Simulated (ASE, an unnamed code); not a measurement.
## PH3O4 (P2_1/c) (192 atoms) in motion

Aim: follow PH3O4 (P2_1/c) (192 atoms) for a short time with forces from DFT, then look at structure and electrons in the last frame.

Program: the unnamed code. Level of theory: Kohn-Sham DFT, PBE+D4, PAW (set soft_2), plane waves. Results are calculated unless marked as measured.

## (1) The starting structure

The cell holds 192 atoms: 72 H, 24 P and 96 O. Its edges and angles: a = 11.514 Å, b = 14.493 Å, c = 11.574 Å, α = 90.0°, β = 95.3°, γ = 90.0°. It derives from PH3O4 (P2_1/c), repeated 2×3×1. PH3O4, space group P2_1/c, structure from the Crystallography Open Database, 2 x 3 x 1 conventional cells; every coordinate displaced by a Gaussian of 0.01 Å; bonds to H set to neutron lengths (C-H 1.089, N-H 1.015, O-H 0.983, B-H 1.19 Å) where the listed ones are shorter.

Before any run, some limits are plain. Only the Γ point is sampled, in a cell whose shortest periodic width is 11 Å.

## (2) Single point at the start

A single point comes first, to see the forces before anything moves.

Input file input.yaml:

```yaml
crystal:
  lattice:
    - [11.5144, 0.0, 0.0]
    - [0.0, 14.493, 0.0]
    - [-1.06387, 0.0, 11.525]
  atoms:
    - { symbol: H, position: [0.23569, 0.20489, 0.17487] }
    - { symbol: H, position: [0.26408, 0.03787, 0.3227] }
    - { symbol: H, position: [0.26509, 0.12947, 0.82306] }
    - { symbol: H, position: [0.23558, 0.29589, 0.67716] }
    - { symbol: H, position: [0.43363, 0.15632, 0.17074] }
    - { symbol: H, position: [0.06661, 0.32327, 0.33043] }
    - { symbol: H, position: [0.06776, 0.17628, 0.82899] }
    - { symbol: H, position: [0.43472, 0.01069, 0.67078] }
    - { symbol: H, position: [0.1332, 0.30964, 0.04436] }
    - { symbol: H, position: [0.36691, 0.14308, 0.45558] }
    - { symbol: H, position: [0.36694, 0.02425, 0.9575] }
    - { symbol: H, position: [0.13325, 0.19025, 0.54255] }
    - { symbol: P, position: [0.10446, 0.10071, 0.14031] }
    - { symbol: P, position: [0.39491, 0.26647, 0.36035] }
    - { symbol: P, position: [0.39532, 0.23322, 0.85944] }
    - { symbol: P, position: [0.10469, 0.06526, 0.64073] }
    - { symbol: O, position: [0.14194, 0.05496, 0.25362] }
    - { symbol: O, position: [0.35953, 0.221, 0.2454] }
    - { symbol: O, position: [0.35825, 0.27692, 0.74931] }
    - { symbol: O, position: [0.14228, 0.11074, 0.75411] }
    - { symbol: O, position: [0.16192, 0.1962, 0.12742] }
    - { symbol: O, position: [0.33719, 0.02972, 0.37086] }
    - { symbol: O, position: [0.33812, 0.13569, 0.87112] }
    - { symbol: O, position: [0.16259, 0.30458, 0.62905] }
    - { symbol: O, position: [0.47242, 0.11373, 0.12018] }
    - { symbol: O, position: [0.02762, 0.28024, 0.38125] }
    - { symbol: O, position: [0.02885, 0.21977, 0.88095] }
    - { symbol: O, position: [0.47116, 0.05353, 0.61949] }
    - { symbol: O, position: [0.13726, 0.04374, 0.03351] }
    - { symbol: O, position: [0.36162, 0.21019, 0.46535] }
    - { symbol: O, position: [0.36128, 0.28782, 0.96517] }
    - { symbol: O, position: [0.13972, 0.12267, 0.53379] }
    [... 154 atom lines left out ...]
    - { symbol: O, position: [0.52978, 0.88549, 0.87928] }
    - { symbol: O, position: [0.97173, 0.72075, 0.61933] }
    - { symbol: O, position: [0.63747, 0.71153, 0.0341] }
    - { symbol: O, position: [0.86103, 0.87697, 0.46698] }
    - { symbol: O, position: [0.86317, 0.9566, 0.96571] }
    - { symbol: O, position: [0.63642, 0.78859, 0.53283] }
kpoints:
  mp_grid: { grid: [1, 1, 1] }
hamiltonian:
  xc: pbe
  dispersion: d4
scf:
  occupations: { method: fixed }
output:
  forces: true
```

Launch:

```
$ dft run input.yaml --threads 4 --pin off --max-ram 8192MiB --backend cpu --events-out ev --progress --plain --runs-dir out
```

Numbers of over 12 decimals in the logs are rounded to 6 here.

Log:

```text
Engine: dft, x86_64-unknown-linux-gnu
Pseudopotentials: kind: paw
Pseudopotential: H, paw, valence charge 1, recommended cutoff 420 eV (normal), H.paw
Pseudopotential: P, paw, valence charge 5, recommended cutoff 420 eV (normal), P.paw
Pseudopotential: O, paw, valence charge 6, recommended cutoff 420 eV (normal), O.paw
[... 5 lines on functional and potentials left out ...]
Crystal: 192 atoms, lattice volume = 1923.271 Å³
Basis set: ecut = 420 eV, 37595 PW (Γ), exchange–correlation on 160×200×160 points (8 copies of the dense FFT grid, shifted against one another)
Bands: 576, of which v1, the nominal top of the filled ones, is band 384 counted from 1 (383 counted from 0)
Symmetry: 1 space group operations
Space group: P1 (ITA 1), of the structure as read, at distance tolerance 1.2e-4 Å
k-points: 1
[... 7 lines on functional and potentials left out ...]
Initial density: superposition of atomic densities (neutral atoms: chi_scale 0, normalization atom), corrected by the library's trained network
Initial wavefunctions: pseudopotential atomic-orbital guess
Functional: x = pbe(κ = 0.804, μ = 0.219515), c = pbe(β = 0.066725)
SCF iter   1: F=—  HF=-73820.472028 eV  |F-HF|=—  |Δ(HF+E_count)|=         —  Δρ=2.68e-3  dr2=1.21e-1  ethr=1.77e-3  ⟨swp⟩=5.0  Hψ=1996  notcnv=0  defer=188
preconditioner: auto → Resta (q_TF=auto, 2.341 Å⁻¹)  ε∞=2.6  [insulator: Δε(μ)=6.056 eV  Ē_g=18.288 eV  n_scr=408 (ndim 8)  ℏωp=23.5 eV  f_vac=0.180  ε∞_Penn≈2.6]
SCF iter   2: F=—  HF=-73820.374953 eV  |F-HF|=—  |Δ(HF+E_count)|=   9.71e-2  Δρ=1.35e-3  dr2=2.46e-2  ethr=1.57e-5  ⟨swp⟩=3.0  Hψ=1055  notcnv=0  defer=190
SCF iter   3: F=—  HF=-73820.359948 eV  |F-HF|=—  |Δ(HF+E_count)|=   1.50e-2  Δρ=5.07e-4  dr2=4.82e-3  ethr=3.20e-6  ⟨swp⟩=2.0  Hψ=747  notcnv=0  defer=118
automatic band count: iteration 3 solves 504 bands in place of 576: the levels show a gap, and the empty bands left out lie too high to hold charge; the band table lists the bands solved (type scf.n_extra_bands for more)
SCF iter   4: F=—  HF=-73820.359778 eV  |F-HF|=—  |Δ(HF+E_count)|=   1.71e-4  Δρ=1.69e-4  dr2=4.41e-4  ethr=6.28e-7  ⟨swp⟩=4.0  Hψ=1067  notcnv=0  defer=118
SCF iter   5: F=—  HF=-73820.359956 eV  |F-HF|=—  |Δ(HF+E_count)|=   1.79e-4  Δρ=6.22e-5  dr2=6.21e-5  ethr=5.74e-8  ⟨swp⟩=2.0  Hψ=693  notcnv=0  defer=118
SCF iter   6: F=—  HF=-73820.358438 eV  |F-HF|=—  |Δ(HF+E_count)|=   1.52e-3  Δρ=3.41e-5  dr2=1.67e-5  ethr=8.09e-9  ⟨swp⟩=3.0  Hψ=708  notcnv=0  defer=118
SCF iter   7: F=—  HF=-73820.358437 eV  |F-HF|=—  |Δ(HF+E_count)|=   5.41e-7  Δρ=8.76e-6  dr2=1.11e-6  ethr=2.17e-9  ⟨swp⟩=3.0  Hψ=747  notcnv=0  defer=118
SCF iter   8: F=-73820.358438 eV  HF=-73820.358438 eV  |F-HF|=5.07e-8  |Δ(HF+E_count)|=   1.00e-6  Δρ=2.48e-6  dr2=8.90e-8  ethr=1.30e-11  ⟨swp⟩=4.0  Hψ=2071  notcnv=0
SCF 1 converged in 8 iterations: F = -73820.358438 eV  dr2 = 8.90e-8
  greatest PAW one-centre occupation: 0.872 electrons in one spin orbital (limit 2), on the O atom at site 18 (counted from 0), in its partial waves of l = 0
SCF converged after 8 iterations
Free energy (F): -73820.358438 eV
Harris-Foulkes:  -73820.358438 eV  (|F-HF|=5.07e-8)
Internal energy: -73820.358438 eV  (E = F + TS)
E sigma→0 (E₀):  -73820.358438 eV
Fermi energy:    0.418868 eV
--- Per-component energies (eV) ---
  E_band       = -5330.413093
  E_kinetic    = 19950.358434
  E_local      = -53467.273104  (includes V_loc(G=0)·N_el)
  E_nonlocal   = 5490.916016
  E_hartree    = 18918.129984
  E_xc         = -9253.021204
  E_vxc        = -11391.783349  (∫ρ·V_xc dr)
  E_paw        = -28953.734014  (= ΣΔE_a)
  E_vpaw       = -3749.065369  (= ΣTr[D̂ρ^β])
  E_aug_tail   = 0.158701  (compensation charges beyond the density's cutoff)
  E_ewald      = -26489.846783
  E_disp       = -16.046468  (pairwise vdW)
  E_smearing   = -0.000000  (= −TS)
  E_closure    = 0.000000  (closes the sum)
  Σ components = -73820.358438   (vs F -73820.358438, Δ=0.00e0)
--- Forces (eV/Å), atoms counted from 1 ---
  atom   1  H      1.35360907     0.33936557     0.85882560
  atom   2  H     -1.37486151     0.30814157    -0.91978130
  atom   3  H     -1.50231188    -0.48149393    -0.95225094
  atom   4  H      1.39684330    -0.44527608     0.90493337
  atom   5  H     -0.54643498     0.72440766     0.71151629
  atom   6  H      0.48047341     0.51008675    -0.48230306
  atom   7  H      0.03997921    -0.23755656    -0.24510236
  atom   8  H     -0.83229470    -0.93070031     0.90787489
  atom   9  H      0.05822843     0.05914258    -0.05679732
  atom  10  H     -0.09470368    -0.28383413    -0.01067498
  atom  11  H     -0.02749588     0.23265744    -0.20040479
  atom  12  H      0.04766701    -0.20428399     0.06451868
  atom  13  P     -0.34158087    -0.80215886    -0.03295013
  atom  14  P      0.76495105    -0.34429838    -1.06026245
[...]
atom 191  O     -0.23981882    -0.14954182     0.74965733
  atom 192  O      0.59461153     0.78717937    -1.18528183
  max |Σ_I F_I| component: 4.87e-5 eV/Å
```

Elapsed: 20 s, on 4 threads of Intel Xeon Platinum 8375C at 2.90GHz (Ice Lake), shared host; peak memory 2.7 GiB.

The run gave:

* free energy: -73820.3584 eV
* free energy per atom: -384.4810 eV/atom
* SCF cycles: 8
* r.m.s. force component: 0.7725 eV/Å
* longest force: 3.531 eV/Å
* Fermi energy: 0.4189 eV

The r.m.s. force component of 0.77 eV/Å sets the starting point.

Length of the force by element:

```
element  coordination  atoms  mean length of the force (eV/Å)  spread   least  most
      H           all     72                             1.01   0.657  0.0942  2.50
      O           all     96                             1.26   0.585   0.239  3.53
      P           all     24                             1.38   0.582   0.363  2.35
```

## (3) Dynamics started at 300 K

A Nosé–Hoover thermostat steers the temperature while disturbing the dynamics little. The time step is 0.5 fs, short enough for the stretching of bonds to hydrogen.

input.yaml: that of step 2 with these lines changed.

```diff
@@ -16 +16,8 @@
   forces: true
+md:
+  timestep: 0.5
+  n_steps: 134
+  ensemble: nvt_nose_hoover
+  temperature: 300
+  initial_velocities: maxwell_boltzmann
+  seed: 9679
```

Log:

```text
Warning: md: disabling space-group detection — thermal motion breaks the input geometry's symmetry, so no spatial operation reduces the k-mesh or symmetrises the density; time reversal is kept, so that k and −k are solved as one point where they differ and the mesh holds both, and exact exchange and, on two spinor components, a DFT+U term hold to it where the run has them: [...]
[...]
Crystal: 192 atoms, lattice volume = 1923.271 Å³
Basis set: ecut = 420 eV, 37595 PW (Γ), exchange–correlation on 160×200×160 points (8 copies of the dense FFT grid, shifted against one another)
Bands: 576, of which v1, the nominal top of the filled ones, is band 384 counted from 1 (383 counted from 0)
Symmetry: 1 space group operations
k-points: 1
[...]
SCF iter   1: F=—  HF=-73820.472029 eV  |F-HF|=—  |Δ(HF+E_count)|=         —  Δρ=2.68e-3  dr2=1.21e-1  ethr=1.77e-3  ⟨swp⟩=5.0  Hψ=1996  notcnv=0  defer=188
[...]
SCF iter   8: F=-73820.358438 eV  HF=-73820.358438 eV  |F-HF|=5.09e-8  |Δ(HF+E_count)|=   1.00e-6  Δρ=2.48e-6  dr2=8.89e-8  ethr=1.30e-11  ⟨swp⟩=4.0  Hψ=2071  notcnv=0
SCF 1 converged in 8 iterations: F = -73820.358438 eV  dr2 = 8.89e-8
[...]
md step     0: t =     0.00 fs  T =   300.0 K  F+E_penalty+E_count = -73820.35843833 eV  E_kin = 7.406598 eV  conserved = -73812.95184039 eV  (8 SCF iters)
[... from here on, the SCF cycles and remarks between the steps are left out ...]
md step     1: t =     0.50 fs  T =   302.8 K  F+E_penalty+E_count = -73820.42779154 eV  E_kin = 7.475435 eV  conserved = -73812.95235630 eV  (8 SCF iters, 3 dispersion substeps)
md step     2: t =     1.00 fs  T =   306.5 K  F+E_penalty+E_count = -73820.52107851 eV  E_kin = 7.567768 eV  conserved = -73812.95330632 eV  (8 SCF iters, 3 dispersion substeps)
md step     3: t =     1.50 fs  T =   310.3 K  F+E_penalty+E_count = -73820.61657164 eV  E_kin = 7.661486 eV  conserved = -73812.95506914 eV  (8 SCF iters, 3 dispersion substeps)
md step     4: t =     2.00 fs  T =   312.8 K  F+E_penalty+E_count = -73820.67943149 eV  E_kin = 7.722019 eV  conserved = -73812.95737041 eV  (8 SCF iters, 3 dispersion substeps)
md step     5: t =     2.50 fs  T =   312.2 K  F+E_penalty+E_count = -73820.66684751 eV  E_kin = 7.707597 eV  conserved = -73812.95916665 eV  (5 SCF iters, 3 dispersion substeps)
md step     6: t =     3.00 fs  T =   307.2 K  F+E_penalty+E_count = -73820.54394707 eV  E_kin = 7.584467 eV  conserved = -73812.95934015 eV  (4 SCF iters, 3 dispersion substeps)
md step     7: t =     3.50 fs  T =   297.4 K  F+E_penalty+E_count = -73820.30073840 eV  E_kin = 7.343035 eV  conserved = -73812.95750001 eV  (4 SCF iters, 3 dispersion substeps)
md step     8: t =     4.00 fs  T =   283.7 K  F+E_penalty+E_count = -73819.95865481 eV  E_kin = 7.004246 eV  conserved = -73812.95414892 eV  (3 SCF iters, 3 dispersion substeps)
md step     9: t =     4.50 fs  T =   267.9 K  F+E_penalty+E_count = -73819.56391306 eV  E_kin = 6.613395 eV  conserved = -73812.95022249 eV  (4 SCF iters, 3 dispersion substeps)
md step    10: t =     5.00 fs  T =   252.2 K  F+E_penalty+E_count = -73819.17381175 eV  E_kin = 6.226959 eV  conserved = -73812.94655844 eV  (8 SCF iters, 3 dispersion substeps)
md step    11: t =     5.50 fs  T =   239.0 K  F+E_penalty+E_count = -73818.84373673 eV  E_kin = 5.899818 eV  conserved = -73812.94367270 eV  (4 SCF iters, 3 dispersion substeps)
md step    12: t =     6.00 fs  T =   229.9 K  F+E_penalty+E_count = -73818.61847004 eV  E_kin = 5.676472 eV  conserved = -73812.94185676 eV  (4 SCF iters, 3 dispersion substeps)
md step    13: t =     6.50 fs  T =   226.2 K  F+E_penalty+E_count = -73818.52674063 eV  E_kin = 5.585373 eV  conserved = -73812.94139413 eV  (4 SCF iters, 3 dispersion substeps)
md step    14: t =     7.00 fs  T =   228.2 K  F+E_penalty+E_count = -73818.57626562 eV  E_kin = 5.633912 eV  conserved = -73812.94261530 eV  (4 SCF iters, 3 dispersion substeps)
md step    15: t =     7.50 fs  T =   235.1 K  F+E_penalty+E_count = -73818.74868850 eV  E_kin = 5.803582 eV  conserved = -73812.94567686 eV  (4 SCF iters, 3 dispersion substeps)
md step    16: t =     8.00 fs  T =   245.0 K  F+E_penalty+E_count = -73818.99774258 eV  E_kin = 6.048486 eV  conserved = -73812.95020947 eV  (4 SCF iters, 3 dispersion substeps)
md step    17: t =     8.50 fs  T =   255.3 K  F+E_penalty+E_count = -73819.25558695 eV  E_kin = 6.301809 eV  conserved = -73812.95518699 eV  (4 SCF iters, 3 dispersion substeps)
md step    18: t =     9.00 fs  T =   262.9 K  F+E_penalty+E_count = -73819.44897309 eV  E_kin = 6.491687 eV  conserved = -73812.95921544 eV  (4 SCF iters, 3 dispersion substeps)
md step    19: t =     9.50 fs  T =   265.8 K  F+E_penalty+E_count = -73819.52068464 eV  E_kin = 6.562084 eV  conserved = -73812.96110279 eV  (4 SCF iters, 3 dispersion substeps)
md step    20: t =    10.00 fs  T =   262.9 K  F+E_penalty+E_count = -73819.44761210 eV  E_kin = 6.490360 eV  conserved = -73812.96036459 eV  (8 SCF iters, 3 dispersion substeps)
md step    21: t =    10.50 fs  T =   254.9 K  F+E_penalty+E_count = -73819.24790301 eV  E_kin = 6.294307 eV  conserved = -73812.95734623 eV  (4 SCF iters, 3 dispersion substeps)
md step    22: t =    11.00 fs  T =   244.1 K  F+E_penalty+E_count = -73818.97497211 eV  E_kin = 6.026383 eV  conserved = -73812.95300178 eV  (4 SCF iters, 3 dispersion substeps)
md step    23: t =    11.50 fs  T =   233.2 K  F+E_penalty+E_count = -73818.70172882 eV  E_kin = 5.758218 eV  conserved = -73812.94861159 eV  (4 SCF iters, 3 dispersion substeps)
md step    24: t =    12.00 fs  T =   225.2 K  F+E_penalty+E_count = -73818.49956277 eV  E_kin = 5.559797 eV  conserved = -73812.94559031 eV  (4 SCF iters, 3 dispersion substeps)
[...]
md step   127: t =    63.50 fs  T =   224.8 K  F+E_penalty+E_count = -73818.04074378 eV  E_kin = 5.550599 eV  conserved = -73812.94921169 eV  (4 SCF iters, 3 dispersion substeps)
md step   128: t =    64.00 fs  T =   228.7 K  F+E_penalty+E_count = -73818.12961629 eV  E_kin = 5.647524 eV  conserved = -73812.94878328 eV  (4 SCF iters, 3 dispersion substeps)
md step   129: t =    64.50 fs  T =   234.5 K  F+E_penalty+E_count = -73818.26673823 eV  E_kin = 5.790657 eV  conserved = -73812.95055050 eV  (4 SCF iters, 3 dispersion substeps)
md step   130: t =    65.00 fs  T =   240.9 K  F+E_penalty+E_count = -73818.41798355 eV  E_kin = 5.946814 eV  conserved = -73812.95360426 eV  (9 SCF iters, 3 dispersion substeps)
md step   131: t =    65.50 fs  T =   245.6 K  F+E_penalty+E_count = -73818.52987902 eV  E_kin = 6.064508 eV  conserved = -73812.95593132 eV  (4 SCF iters, 3 dispersion substeps)
md step   132: t =    66.00 fs  T =   247.1 K  F+E_penalty+E_count = -73818.55905156 eV  E_kin = 6.101534 eV  conserved = -73812.95627582 eV  (4 SCF iters, 3 dispersion substeps)
md step   133: t =    66.50 fs  T =   244.8 K  F+E_penalty+E_count = -73818.49173133 eV  E_kin = 6.043853 eV  conserved = -73812.95478537 eV  (4 SCF iters, 3 dispersion substeps)
md step   134: t =    67.00 fs  T =   239.2 K  F+E_penalty+E_count = -73818.34308059 eV  E_kin = 5.905588 eV  conserved = -73812.95238290 eV  (8 SCF iters, 3 dispersion substeps)
SCF converged after 8 iterations
Free energy (F): -73818.343081 eV
[...]
Internal energy: -73818.343081 eV  (E = F + TS)
E sigma→0 (E₀):  -73818.343081 eV
Fermi energy:    0.575276 eV
[...]
--- Forces (eV/Å), atoms counted from 1 ---
  atom   1  H     -1.07951283     0.08598228    -0.56579494
  atom   2  H      0.40733054     0.16611587     0.02826203
  atom   3  H     -0.82524867    -0.08283527    -0.32529817
  atom   4  H     -1.07231172     0.07105182    -0.06506558
  atom   5  H     -0.07605393    -0.50839143    -0.42685514
  atom   6  H     -0.91762601    -0.51165628     0.99231113
  atom   7  H      0.03808000     0.15057685     0.21447504
  atom   8  H      0.58296436     0.74825475    -0.73762237
  atom   9  H     -0.10956960     0.74471427    -0.06959352
  atom  10  H     -0.05156984     0.52312375     0.13367264
  atom  11  H      0.03441321    -0.22446579    -0.04148155
  atom  12  H      0.00862724    -0.41445986     0.13714622
  atom  13  P      0.70990359    -0.11630027    -2.76314165
  atom  14  P     -0.70499624    -0.75740389    -0.00352680
[...]
atom 191  O     -0.21547767     2.08408088    -0.34879755
  atom 192  O      0.20683175    -1.17585277    -0.44525455
  max |Σ_I F_I| component: 3.89e-5 eV/Å
--- MD trajectory: 134 steps, t = 0.0 → 67.0 fs ---
  final state: T = 239.2 K   F+E_penalty+E_count = -73818.34308059 eV   E_kin = 5.905588 eV
  conserved energy: peak-to-peak 1.971e-2 eV (1.026e-4 eV/atom) over 67.0 fs
```

Wall time 27 min (4 threads); peak memory 2.8 GiB.

The program notes that it switched symmetry off.

The trajectory, sampled:

```
time (fs)  T (K)  potential (meV/atom)  conserved (meV/atom)
      0.0    300                   0.0                  0.00
      4.5    268                   4.1                  0.01
      9.0    263                   4.7                 -0.04
     13.5    228                   9.2                  0.00
     18.0    171                  16.8                  0.04
     22.5    204                  12.5                  0.00
     27.0    231                   9.2                  0.00
     31.5    212                  11.9                  0.04
     35.5    234                   9.2                 -0.02
     40.0    233                   9.5                 -0.03
     44.5    208                  13.0                  0.03
     49.0    224                  11.2                  0.02
     53.5    203                  14.3                  0.01
     58.0    177                  17.9                  0.02
     62.5    222                  12.3                  0.00
     67.0    239                  10.5                  0.00
```

Mean square displacement from the first frame to the last: H 0.049 Å², P 0.015 Å², O 0.036 Å².

Mean square displacement against time lag:

```
time lag (fs)   H (Å²)   O (Å²)   P (Å²)
          0.5   1.4e-4   9.0e-6   3.9e-6
          1.5  0.00127   8.0e-5   3.5e-5
          3.0  0.00464   3.1e-4   1.4e-4
          4.5  0.00908   6.9e-4   3.0e-4
          7.0   0.0162  0.00157   6.7e-4
          8.5   0.0197  0.00222   9.4e-4
         10.0   0.0228  0.00295  0.00123
         11.5   0.0260  0.00372  0.00152
         12.5   0.0284  0.00425  0.00172
         14.0   0.0323  0.00507  0.00202
         15.5   0.0361  0.00590  0.00230
         18.0   0.0406  0.00726  0.00273
         19.5   0.0415  0.00804  0.00297
         21.0   0.0413  0.00880  0.00318
         22.5   0.0403  0.00954  0.00338
         23.5   0.0396   0.0100  0.00351
         25.0   0.0389   0.0107  0.00372
         26.5   0.0388   0.0115  0.00395
         29.0   0.0401   0.0127  0.00440
         30.5   0.0411   0.0135  0.00473
         32.0   0.0419   0.0143  0.00511
         33.5   0.0423   0.0152  0.00554
```

The drift taken off is the plain mean over atoms, not the centre of mass, so with hydrogen in the cell the heavy atoms' values at short lags are too large.

Over the second half of 67 fs the temperature averages 217 K with swings of 21 K r.m.s. The conserved energy stays within 0.10 meV/atom, peak to peak. From first frame to last H has the largest mean square displacement, 0.049 Å² at the end; the farthest move is 0.44 Å. The mean temperature of 217 K lies well off the 300 K of the input, so the thermostat hasn't yet brought the run to equilibrium. The run spans 0.07 ps, too short for its means to be equilibrium values.

(Continued in part 2 of 2.)

[Logs are printed without paths, hosts, clocks, repeated set-up lines and the standing remarks that a program may print on its own settings, such as how far it seeks lower states.]

[Hosts, paths, dates, database ids (printed as entryN), source tags and the programs' standing remarks are cut or masked in the printed files.]
